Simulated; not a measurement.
# Na_i (8-fold void) (−1) in a 54-atom cell of NaCl (Fm-3m), part 2 of 2

Aim: the structure, spin and electronic states of Na_i (8-fold void) in NaCl (Fm-3m) with charge −1. The model is a cell of 54 host atoms with 1 Na put in.

Plane-wave PAW DFT, PBEsol and r2SCAN; relaxation and single points of a defect supercell at fixed charge in a uniform background.

So far: The structure; Relaxing the atoms, PBEsol.

## 3. Levels and charges at this geometry

Level of this step: plane-wave PAW DFT, PBEsol; single point of a charged defect supercell on the structure relaxed with PBEsol; PAW set soft_1.

The relaxed structure is kept and the sampling changed to a 2×2×2 shifted mesh. This run also reports how far each state near the gap is spread.

The sampling is now a 2×2×2 shifted mesh.

qm1.point/input.yaml reads:

```yaml
crystal:
  checkpoint: "../qm1.relax.run"
  host: checkpoint
total_charge: -1
basis:
  ecutwfc: 420
  xc_grid: 2
hamiltonian:
  xc: pbesol
  pseudopotentials: { kind: paw, paw: { folder: soft_1 }, xc_functional: pbe }
kpoints:
  mp_grid: { grid: [2, 2, 2], shift: [0.5, 0.5, 0.5] }
scf:
  occupations: { method: fermi_dirac, width: 0.01 }
  max_iter: 80
output:
  forces: true
  eigenvalues: true
  charged_corrections:
    epsilon: 2.56
    static_epsilon: 6.02
    defect_position: [0.25, 0.25, 0.916667]
  eigenstates: { localisation: true }
  populations: true
  band_densities: [{ bands: [v1, v1] }, { bands: [c1, c1] }]
  write_density: true
  write_potential: true
  volumetric_format: npy
  elf: true
checkpoint:
  read: "../qm1.relax.run"
  write: "../qm1.point.run"
  compress: false
  write_wavefunctions: false
  write_every: 100000
```

Launch:

```console
$ dft run input.yaml --threads 4 --pin off --max-ram 7536MiB --backend cpu --events-out ev --progress --plain --runs-dir out
```

Numbers of over 12 decimals in the logs are rounded to 6 here.

What it wrote:

```text
[...]
crystal.checkpoint: the structure is that of <dir>, a `relax` run, at its step 5: its result, under pbesol at a charge of -1 e; 55 atoms read, 0 with a starting moment; crystal.structure_sha256 for this input is
[...]
Crystal: 55 atoms, lattice volume = 1186.628 Å³
Basis set: ecut = 420 eV, 23289 PW (Γ), exchange–correlation on 160×160×160 points (8 copies of the dense FFT grid, shifted against one another)
Bands: 276, of which v1, the nominal top of the filled ones, is band 221 counted from 1 (220 counted from 0)
Symmetry: 1 space group operations
[...]
k-points: 4 of 8 (time reversal used)
[...]
Stability of the state it starts from, as read at its close in the unpolarized treatment: not read negative (Ritz values of 1 − χ₀K, real part plus size of imaginary part, from 1.0 to 1.4, by its mixing steps under no symmetry)
[...]
iter 1 solved again at ethr=7.89e-6 eV; its pass at ethr=3.10e-3 eV (dr2=3.49e-2 eV) is discarded
[...]
SCF iter   7: F=-70054.087062 eV  HF=-70054.087062 eV  |F-HF|=7.77e-9  |Δ(HF+E_count)|=   8.89e-8  Δρ=1.23e-6  dr2=1.57e-8  ethr=2.26e-11  ⟨swp⟩=17.5  Hψ=10434  notcnv=0
SCF 1 converged in 7 iterations: F = -70054.087062 eV  dr2 = 1.57e-8
[...]
SCF converged after 7 iterations
Free energy (F): -70054.087062 eV
[...]
Internal energy: -70054.087062 eV  (E = F + TS)
E sigma→0 (E₀):  -70054.087062 eV
Fermi energy:    7.116535 eV
[...]
--- Forces (eV/Å), atoms counted from 1 ---
  atom   1  Na     0.00064115     0.00037730     0.02891044
  atom   2  Cl     0.05153404     0.05127153    -0.06073150
  [... 3 atoms left out ...]
  atom   6  Cl    -0.05153511    -0.05117327    -0.05160344
  atom   7  Na    -0.02196188     0.01416774     0.01412892
  [... 1 atom left out ...]
  atom   9  Na    -0.02495377     0.00298278     0.01295329
  [... 2 atoms left out ...]
  atom  12  Cl     0.05165158    -0.05968128     0.05138463
  [... 6 atoms left out ...]
  atom  19  Na     0.01390863    -0.02205834     0.01401358
  [... 4 atoms left out ...]
  atom  24  Cl    -0.06025768     0.05108699     0.05156755
  atom  25  Na    -0.00929269    -0.00925237    -0.00909948
  [... 3 atoms left out ...]
  atom  29  Na     0.01398877     0.01399808    -0.02193613
  [... 25 atoms left out ...]
  atom  55  Na     0.00460017     0.00476666     0.00430712
  max |Σ_I F_I| component: 4.42e-7 eV/Å
--- Charged-cell corrections in eV (Makov–Payne, q = -1.000 e, ε = 2.560 of the electrons, 6.020 with the ions) ---
[...]
E_corr1          = +0.767273  (monopole, q²α_M/2εL)
  F Makov-Payne    = n/a  (the rows are of the electrons' constant alone; dft place-levels tells what screens the charge)
[...]
--- Band table (eV) ---
[...]
[... further k-points left out ...]
--- Löwdin populations: 55 sites ---
  site symbol       q [e]
     0     Na      8.3590
     1     Cl      7.6572
  [... 3 atoms left out ...]
     5     Cl      7.6569
     6     Na      8.3889
  [... 1 atom left out ...]
     8     Na      8.3575
  [... 2 atoms left out ...]
    11     Cl      7.6572
  [... 6 atoms left out ...]
    18     Na      8.3887
  [... 4 atoms left out ...]
    23     Cl      7.6572
    24     Na      8.3915
  [... 3 atoms left out ...]
    28     Na      8.3890
  [... 25 atoms left out ...]
    54     Na      8.4547
  spilling = 0.002510 (of n_electrons = 442.000000)
--- Band densities, each state counted as filled ---
  window                                       electrons  max residual (eV)  cut levels
  bands: [v1, v1]                               2.000000             3.0e-9           0
  bands: [c1, c1]                               2.000000             1.6e-4           0
```

The job ended after 80 s (4 threads of Arm Neoverse V2, shared host; peak memory 5.1 GiB; 5 min of CPU time).

Under PBEsol at a 2×2×2 shifted mesh the largest force component on this structure is 0.06 eV/Å.

From eigenstates.tsv, first k-point; energies on the run's zero. The participation number counts the atoms that a state is spread over, of 55; bands count from 0.

| spin | band | energy (eV) | occupation | participation | largest share on | share |
| --- | --- | --- | --- | --- | --- | --- |
| both | 215 | 1.049 | 2.00 | 23.4 | Cl40 | 0.07 |
| both | 216 | 1.095 | 2.00 | 23.7 | Cl16 | 0.08 |
| both | 217 | 1.095 | 2.00 | 23.7 | Cl54 | 0.08 |
| both | 218 | 1.212 | 2.00 | 25.9 | Cl18 | 0.07 |
| both | 219 | 1.212 | 2.00 | 25.9 | Cl42 | 0.07 |
| both | 220 | 6.365 | 2.00 | 51.3 | Na29 | 0.03 |
| both | 221 | 7.573 | 0.00 | 45.2 | Na25 | 0.05 |
| both | 222 | 7.978 | 0.00 | 42.6 | Na55 | 0.06 |
| both | 223 | 8.063 | 0.00 | 32.8 | Na29 | 0.09 |
| both | 224 | 8.064 | 0.00 | 32.9 | Na19 | 0.10 |
| both | 225 | 8.190 | 0.00 | 45.9 | Na25 | 0.06 |

Under PBEsol at the first k-point of a 2×2×2 shifted mesh, the highest filled state is spread over 51 of 55 atoms, and the lowest empty one, 1.21 eV above it, is spread over 45 of 55 atoms.

Löwdin populations of the atoms near the centre, and their excess over far atoms of the same element, which can also hold differences between inequivalent host sites (the log counts sites from 0):

| atom | distance from the centre (Å) | electrons | excess |
| --- | --- | --- | --- |
| Na55 | 0.01 | 8.455 | 0.104 |
| Cl2 | 2.52 | 7.657 | 0.000 |
| Cl12 | 2.53 | 7.657 | 0.000 |
| Cl24 | 2.53 | 7.657 | 0.000 |
| Cl6 | 2.54 | 7.657 | 0.000 |
| Na25 | 2.84 | 8.392 | 0.041 |
| Na7 | 2.86 | 8.389 | 0.038 |
| Na19 | 2.86 | 8.389 | 0.038 |

Smooth density of the highest filled band in the ac plane at fractional y = 0.250, through the centre, with atoms of Na within 0.45 Å of it.

Ten steps, logarithmic in the rise over the least value, from '0' (0.02 × 1e-2 Å⁻³) to '9' (1.63 × 1e-2 Å⁻³), each cell a mean:
```
778887555688877666555544445555666
666777589767766666665543334555666
543345558845532345665542000245566
531342456556413422556542133114555
542466247887634662355553135411455
554234226788763343245554312320345
455542135778876422345544432001344
445555556677777655555544444333344
444555666666666666655554444444444
433445566665545566665544333444444
320013455554311235555542101234444
310231145554202312455542133103444
430354113554303541145543035411344
443134202444431232034444212320244
444421112343443211234433332101344
444554434444344443344433444433445
555555555554444555444444445555555
555555666554434455555444334555555
542234566654310134555442101345665
531342256665302312455542123024566
652466235666413541145543135412566
765334225676541232034444312310456
777753246777665321134444432102456
778876556788776654444443444444566
```
Columns run along a (11.9 Å), rows up along c (11.9 Å). Atoms in or near the plane, at fractional coordinates: Na at (0.25, 0.92).

Smooth density of the lowest empty band in the ac plane at fractional y = 0.250, through the centre, with atoms of Na within 0.45 Å of it.

Ten steps, logarithmic in the rise over the least value, from '0' (0.02 × 1e-2 Å⁻³) to '9' (1.43 × 1e-2 Å⁻³), each cell a mean:
```
677887456688776555555443344555666
666676489767766555555443333445566
542234458846543334454432111234455
432443245556522433444431013312345
443466336777633564344432024431234
444345325788763344344443212321123
234433235677776433445443332222332
223444455677777655555543344444443
432344555666666666666654444555554
432223455666555566666654444455555
432111245555432235566654222345555
431233124555422322456553134324455
431244313444422453245554135532444
432112112344432232134554312321344
333210013333343322234444443223444
433433334443334444445544455545555
554444444444333444555555455556666
554444445554433334455554444566666
543333445554321223345543212345666
543454245554311232234443134324666
653465335555321232224443224522566
765323125665431111123444322311456
777754356776554322233333443333456
778876567787765544444433344445566
```
Columns run along a (11.9 Å), rows up along c (11.9 Å). Atoms in or near the plane, at fractional coordinates: Na at (0.25, 0.92).

Valence density in the ac plane at fractional y = 0.250, through the centre, with atoms of Na within 0.45 Å of it. It is the smooth field of the valence electrons, not physical close to the nuclei.

Ten steps, logarithmic in the rise over the least value, from '0' (0 e/Å³) to '9' (17 e/Å³), each cell a mean:
```
000001465200000000000000000000000
000001499830000000000000000000000
011111169851111110000001121100000
012332113431122321000001233210000
012333210000012333100000234331000
001233210000001233210000123332100
110111110000000112110011001111100
111000000000000000000011100000000
000000000000000000000000000000000
000000000000000000000000000000000
011211000000111110000001121100000
012332100000122321000001233210000
002343310000013332100000234331000
001233321000012333210000123332100
110011111011100112110111001111101
111000000001110000000011100000000
000000000000000000000000000000000
001000000000000000000000000000000
011221000000112110000001121100000
012332100000123321000001233210000
001333210000012332100001233321000
000123210000011232210000122321100
000011110000000111100111001111000
000000110000000000000011100000000
```
Columns run along a (11.9 Å), rows up along c (11.9 Å). Atoms in or near the plane, at fractional coordinates: Na at (0.25, 0.92).

## 4. Single point on the relaxed structure, r2SCAN

r2SCAN on the same structure is run to see how far the result rests on the functional, though not on the errors that semilocal functionals share; the sampling changes too, to one point at (¼, ¼, ¼), so differences hold both changes.

The sampling is now one point at (¼, ¼, ¼).

qm1.r2scan/input.yaml reads:

```yaml
crystal:
  checkpoint: "../qm1.relax.run"
  host: checkpoint
total_charge: -1
basis:
  ecutwfc: 500
  xc_grid: 2
hamiltonian:
  xc: r2scan
  pseudopotentials: { kind: paw, paw: { folder: soft_1 } }
kpoints:
  mp_grid: { grid: [1, 1, 1], shift: [0.25, 0.25, 0.25] }
scf:
  occupations: { method: fermi_dirac, width: 0.01 }
  max_iter: 80
output:
  forces: true
  eigenvalues: true
  charged_corrections:
    epsilon: 2.56
    static_epsilon: 6.02
    defect_position: [0.25, 0.25, 0.916667]
checkpoint:
  write: "../qm1.r2scan.run"
  compress: false
  write_wavefunctions: false
  write_every: 100000
```

What it wrote:

```text
[...]
Crystal: 55 atoms, lattice volume = 1186.628 Å³
Basis set: ecut = 500 eV, 30155 PW (Γ), exchange–correlation on 180×180×180 points (8 copies of the dense FFT grid, shifted against one another)
Bands: 276, of which v1, the nominal top of the filled ones, is band 221 counted from 1 (220 counted from 0)
Symmetry: 1 space group operations
[...]
k-points: 1
[...]
SCF iter   1: F=—  HF=-71063.089162 eV  |F-HF|=—  |Δ(HF+E_count)|=         —  Δρ=7.50e-2  dr2=5.39e1  dr2_τ=1.65e-1  ethr=3.10e-3  ⟨swp⟩=6.0  Hψ=1017  notcnv=0  defer=37
[...]
SCF iter   3: F=—  HF=-71039.450232 eV  |F-HF|=—  |Δ(HF+E_count)|=    3.24e0  Δρ=6.87e-3  dr2=7.14e-1  dr2_τ=1.02e-2  ethr=2.07e-3  ⟨swp⟩=3.0  Hψ=504  notcnv=0  defer=27
[...]
E sigma→0 (E₀):  -71039.402243 eV
Fermi energy:    7.534998 eV
[...]
--- Forces (eV/Å), atoms counted from 1 ---
  atom   1  Na    -0.00068170    -0.00089421     0.00409071
  atom   2  Cl     0.00422211     0.00378616    -0.00372552
  [... 3 atoms left out ...]
  atom   6  Cl    -0.00398811    -0.00362869    -0.00355342
  atom   7  Na    -0.01508956     0.01515250     0.01516282
  [... 1 atom left out ...]
  atom   9  Na    -0.00461376    -0.00108687    -0.00003757
  [... 2 atoms left out ...]
  atom  12  Cl     0.00394915    -0.00284396     0.00435029
  [... 6 atoms left out ...]
  atom  19  Na     0.01487200    -0.01510406     0.01505128
  [... 4 atoms left out ...]
  atom  24  Cl    -0.00355997     0.00335745     0.00470542
  atom  25  Na    -0.01626366    -0.01610941    -0.01591626
  [... 3 atoms left out ...]
  atom  29  Na     0.01493165     0.01493148    -0.01491477
  [... 25 atoms left out ...]
  atom  55  Na    -0.00215068    -0.00187724    -0.00317667
  max |Σ_I F_I| component: 3.14e-2 eV/Å
[...]
E_corr1          = +0.767273  (monopole, q²α_M/2εL)
[...]
--- Band table (eV) ---
[...]
[key lines of the parts left out:]
SCF converged after 8 iterations
Free energy (F): -71039.402243 eV
```

Run time: 32 s. Hardware: 4 threads; peak memory 2.7 GiB.

Under r2SCAN at one point at (¼, ¼, ¼) the largest force component on this structure is 0.02 eV/Å. Filled and empty levels lie 1.18 eV apart, against 1.20 eV under PBEsol at the same k-points.

From the caveats of place-levels on the PBEsol run of this state at a 2×2×2 shifted mesh, each cut to its opening words:

- charge −1: how wide its charge is, is not read beside other atoms or cores, and a band state would take no correction
- charge −1: a band-filling correction moves a carrier to the host's band edge, which changes its energy by -0.787 eV
- charge −1: its displacements don't fall off away from the defect: farther atoms stand 0.037 Å off the host's places

## 5. What came out

| Item | Value |
| --- | --- |
| charge | −1 |
| total moment | none, the run has no spin polarisation |
| energy gained in the first finished relaxation of this state as set up | 1.33 eV, from the start as set up |
| largest displacement from the places given at the start (PBEsol) | 0.43 Å |
| neighbours of Na55 (PBEsol) | Cl 2.53, Cl 2.53, Cl 2.53, Cl 2.53, Na 2.85, Na 2.85, Na 2.86, Na 2.86 Å |
| highest filled state at the first k-point | spread over 51 of 55 atoms |
| lowest empty state at the first k-point | 1.21 eV above it, spread over 45 of 55 atoms |

What this shows: At charge −1 the cell relaxes by 1.33 eV from its start (a figure that depends in part on that start) in its first finished relaxation; after the last one (PBEsol) atoms stand up to 0.43 Å from the places given at the start; at the first k-point the highest filled state is spread over 51 of 55 atoms and the lowest empty one lies 1.21 eV above it. place-levels (PBEsol) holds charge −1 at 0 μB, and puts (0/−1) at 5.05 eV (with band filling) above the valence top, with a gap of 5.01 eV. The energy fell by 1.331 eV from the randomly displaced start; against the sites as typed, Na29 ends farthest off, by 0.43 Å, once the mean shift is taken out. Against a neutral run at the same places, place-levels reads the difference in charge as wide (3.16 Å where it is widest against the cell, wide from 1.68 Å); the carrier so read can be that of either run. Under PBEsol at a 2×2×2 shifted mesh, the place-levels run that reads this state adds a band-filling term of -0.79 eV, which it does where it finds carriers beyond a band edge of the host. Under r2SCAN at one point at (¼, ¼, ¼), the place-levels run that reads this state adds a band-filling term of -0.20 eV, which it does where it finds carriers beyond a band edge of the host. What this leaves open: PBEsol makes the gap too small and tends to spread out bound carriers.

[Logs are printed without paths, hosts, clocks, repeated set-up lines and the standing remarks that a program may print on its own settings, such as how far it seeks lower states.]

[Hosts, paths, dates, database ids (printed as entryN), source tags and the programs' standing remarks are cut or masked in the printed files.]

[A defect's name tells the site on which it was built; relaxed atoms can leave that site.]

[For some hosts the program warned that the k-mesh of the response run may be too coarse for force constants and the static dielectric constant; such warnings are not shown here.]
